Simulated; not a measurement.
# NaErS2: spectral function in the small cell's zone, part 3 of 3

Aim: the bands of NaErS2 unfolded onto the small cell's zone, to see what the superstructure does to them. Spin–orbit coupling is left out of the bands unless a step names it.

DFT, LDA+U, plane-wave PAW, default files, scalar-relativistic.

So far: Starting point; Effective bands.

In doubt: a part-filled 4f shell, where there is one, can sit in one of many states, so energies may not be the lowest and differences between runs may mislead; derivatives with an open 4f shell can jump between states, which bears on forces and vibrations.

### 2. Effective bands (continued)

Table of broadened DOS, unweighted empty DOS by E, zero at the valence-band maximum; read off at these points:

```
E (eV)  broadened DOS, unweighted empty DOS (states/eV/cell)
 -0.96                                                     0
 -0.76                                                     0
 -0.56                                                     0
 -0.26                                                     0
 -0.06                                                4.7e-6
  0.04                                                4.5e-5
  0.14                                                2.6e-4
  0.34                                               0.00592
  0.54                                                0.0730
  0.84                                                  1.04
  1.04                                                  2.92
  1.24                                                  4.53
  1.44                                                  3.88
  1.64                                                  1.85
  1.84                                                 0.534
  2.14                                                 0.293
  2.34                                                 0.564
  2.54                                                 0.919
  2.74                                                  1.27
  2.94                                                  1.57
  3.24                                                  1.81
  3.44                                                  1.82
  3.64                                                  1.83
  3.84                                                  1.90
  4.04                                                  2.02
  4.34                                                  2.22
  4.54                                                  2.44
  4.74                                                  2.81
  4.94                                                  3.24
  5.14                                                  3.52
  5.24                                                  3.56
  5.34                                                  3.55
  5.64                                                  3.45
  5.84                                                  3.43
  6.04                                                  3.36
  6.24                                                  3.19
  6.44                                                  3.06
  6.74                                                  3.09
  6.94                                                  3.20
  7.14                                                  3.24
```

The spectra weight each projected shell by its atomic cross section (Dirac–Hartree–Slater) and angular factor, for linear light with the analyser at 0° from the polarisation. Broadening, on top of any smearing of the DOS itself: a Gaussian of 0.6 eV and a Lorentzian of 0.2 eV plus 0.08 times the binding energy (full widths), Fermi edge at 300 K. Curves are cut 10 eV under the photon energy, above any shell that the free atom's threshold puts out of reach, or at the lower edge of the window: 9.8 eV at 21.2 eV, 25.4 eV at 60 eV, 25.4 eV at 1486.7 eV and 25.4 eV at 8047.8 eV. A star in tables and legends marks shells that hold the states left over by the projection (0.3 % of the filled ones), a stand-in for orbitals that the files don't project on. Dipole terms alone, which is rough above 3 keV; no background, satellites or final-state effects.

How the area divides among the shells (%):

```
shell  21.2 eV  60 eV  1486.7 eV  8047.8 eV
Er 5p      0.0   15.1       19.2       76.0
Er 5d     15.3    2.2        1.7        1.9
Er 4f      9.4   23.9       66.0        8.6
 S 3s      0.0    5.5        6.4       11.3
 S 3p     75.0   10.3        3.5        0.9
Na 2p      0.0   43.0        3.0        0.5
```

Cross sections used, in Mb an electron:

```
shell  21.2 eV  60 eV  1486.7 eV  8047.8 eV
Er 5p        -   0.34     0.0019     6.7e-5
Er 5d      2.2   0.14     4.9e-4     5.1e-6
Er 4f     0.12   0.48     0.0043     6.1e-6
 S 3s        -   0.19     9.8e-4     1.5e-5
 S 3p      1.1   0.18     2.5e-4     8.4e-7
Na 2p        -    1.3     4.4e-4     9.0e-7
```

States with weight above 0.08 nearest the zero at Γ of the zone, within the window kept, -5.2 to 6.2 eV (levels that the program groups as degenerate share a row):

```
E (eV)  weight, total  spin
 -1.71           0.13  down
 -0.37           0.84  down
 -0.18           0.90  down
 -0.17           0.87    up
 -0.04           0.92  down
 -0.01           0.95    up
  0.00           0.95    up
  1.34           0.52  down
  1.42           0.54  down
  1.45           0.54  down
```

States with weight above 0.08 nearest the zero at X of the zone, within the window kept, -5.2 to 6.2 eV (levels that the program groups as degenerate share a row):

```
E (eV)  weight, total  spin
 -1.56           0.10  down
 -1.44           0.16    up
 -1.40           0.16  down
 -1.00           0.90  down
 -0.96           0.91    up
 -0.89           0.94    up
 -0.84           0.94  down
  1.23           0.50  down
  1.28           0.51  down
  1.32           0.50  down
```

States with weight above 0.08 nearest the zero at U of the zone, within the window kept, -5.2 to 6.2 eV (levels that the program groups as degenerate share a row):

```
E (eV)  weight, total  spin
 -2.12           0.93  down
 -1.83           0.41    up
 -1.79           0.41  down
 -1.39           0.14    up
 -1.35           0.14  down
 -0.99           0.72    up
 -0.99           0.72  down
  1.23           0.50  down
  1.25           0.50  down
  1.30           0.50  down
```

States with weight above 0.08 nearest the zero at K of the zone, within the window kept, -5.2 to 6.2 eV (levels that the program groups as degenerate share a row):

```
E (eV)  weight, total  spin
 -2.20           0.63  down
 -1.65           0.56    up
 -1.59           0.56  down
 -0.95           0.31    up
 -0.93           0.31  down
 -0.81           0.43  down
 -0.75           0.44    up
  1.21           0.50  down
  1.29           0.50  down
  1.34           0.50  down
```

At this lattice the functional leaves a pressure of -3.9 GPa, which narrows the bands against the functional's own equilibrium.

### 3. Outcome

```yaml
least_gap_of_the_main_run_on_its_meshes_and_path: 1.20 eV
valence_top_among_the_solved_points: 0.00 eV, weight 0.95 at (0.00, 0.00, 0.00) of the small cell's zone
conduction_bottom_among_the_solved_points: 1.20 eV, weight 0.50 at (0.00, 0.49, 0.50) of the small cell's zone
weight_of_the_stored_levels_near_the_edges_6_ev_each_way_at_most_held_by_levels_of_under_half_a_state: 23 %, in 11.6 levels a point
strongest_listed_peak_within_13_ev_of_the_zero_at_1486p7_ev: 7.0 eV binding, mostly Er 4f
strongest_listed_peak_within_13_ev_of_the_zero_at_21p2_ev: 1.5 eV binding, mostly S 3p
er_4f_centre_of_the_filled_part: -6.42 eV (11.1 states an atom)
```

In NaErS2, 25 % of the unfolded weight of the stored levels near the edges (6 eV each way at most) lies in levels of weight 0.8 or more, which follow one band of the small cell, and 23 % in levels under 0.5; close or degenerate levels can share a band's weight without a visible splitting, and the cell has a gap of 1.20 eV. At 21.2 eV the valence spectrum has its highest listed peak within 9.35 eV at 1.5 eV (S 3p). At 1486.7 eV the valence spectrum has its highest listed peaks within 13 eV at 5.1 eV (Er 4f) and 7.0 eV (Er 4f). The shell named is the one with most of the intensity, cross sections included, not always the one with most states there. The state is magnetic, reached from one typed start; no other magnetic start was tried. Band theory can't give the multiplets or the screened and unscreened peaks that open f shells show in photoemission, so the f part is a rough guide. Spin–orbit coupling is left out, which matters for the heavy atoms here. Semilocal Kohn–Sham gaps are too small. The cell isn't relaxed at this level (forces up to 0.33 eV/Å). The small cell is a construct: the lattice that results if the sites told apart by the superstructure are taken as alike. No such crystal need exist. Point labels of the unfolded spectra are those of the small cell's ideal zone; band tables of other cells use their own zones, and a strained cell shifts the points a little. In an ordered cell, fractional weights come from the new period, which folds the small cell's bands onto each other and mixes them.

Cost of the run (SCF, states at listed k-points, bands and DOS, LDA+U, spin-polarised, NaErS2, 4 atoms, k-mesh 8×8×8, cutoff 420 eV, dense mesh 10×10×10): 1.7 min of wall time on 2 threads of Arm Neoverse V1, shared host.

[Logs are printed without paths, hosts, clocks, repeated set-up lines and the standing remarks that a program may print on its own settings, such as how far it seeks lower states.]

[Hosts, paths, dates, database ids (printed as entryN), source tags and the programs' standing remarks are cut or masked in the printed files.]

[Maps of the electrostatic potential energy from the program leave out the sawtooth potential of an applied field or a dipole correction, so their vacuum need not be flat; work functions include it.]
